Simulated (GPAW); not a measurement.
Two runs on CsBr (Pm-3m).

The database entry behind the starting cell differs from later determinations by our own check (0.1 to 0.3 % short, probably kX units), so it need not match the best structure at ambient conditions.

```
Cs Br
1.0
     4.28600    0.00000    0.00000
     0.00000    4.28600    0.00000
     0.00000    0.00000    4.28600
Cs Br
1 1
Cartesian
  0.0000 0.0000 0.0000
  2.1430 2.1430 2.1430
```

The cell and positions come from the Crystallography Open Database and are kept as given unless a step says otherwise. Spin-orbit coupling is left out unless a run names it.

The first (GPAW, G0W0 on LDA, PAW, 4×4×4 mesh, 127 bands, screening to 80 eV, Godby-Needs plasmon pole) moved the gap on the mesh from 4.14 eV to 6.44 eV.

Q: What gap does the second give (GPAW, G0W0 with rALDA vertex on LDA, PAW, 4×4×4 mesh, 59 bands, screening to 48 eV, Godby-Needs plasmon pole)?

6.51 eV, that is +0.07 eV from the first. 

These stock PAW sets were not made for GW; the filled d or f shell of Br lies in the frozen core, which bears on start and correction.

In the G0W0 with rALDA vertex run levels were corrected at 1 k point alone, so a gap called «on the mesh» is the least over those, and an edge elsewhere would be missed.

Measured cost of this study's runs, whether or not they are used above (GPAW, LDA, CsBr, 2 atoms, k-mesh 4×4×4, cutoff 450 eV), all on 4 MPI ranks of Arm Neoverse V1, shared host:

| run | bands | screening cutoff | frequencies | wall time |
| --- | --- | --- | --- | --- |
| states at fixed density | 137 | – | – | 20 s |
| GW | 127 | 80 eV | plasmon pole | 1.9 min |
| GW | 59 | 48 eV | plasmon pole | 31 s |

Each time is that of one step. Some steps read the files of earlier runs, which need not all be listed here.

[Paths, hosts, dates, memory and timing lines, banners, echoed tables and standing remarks are left out of the program output.]

[Logs are printed without paths, hosts, clocks, repeated set-up lines and the standing remarks that a program may print on its own settings, such as how far it seeks lower states.]

[Runs of the session that timed out or met a known fault of the program may be left out.]

[Hosts, paths, dates, database ids (printed as entryN), source tags and the programs' standing remarks are cut or masked in the printed files.]
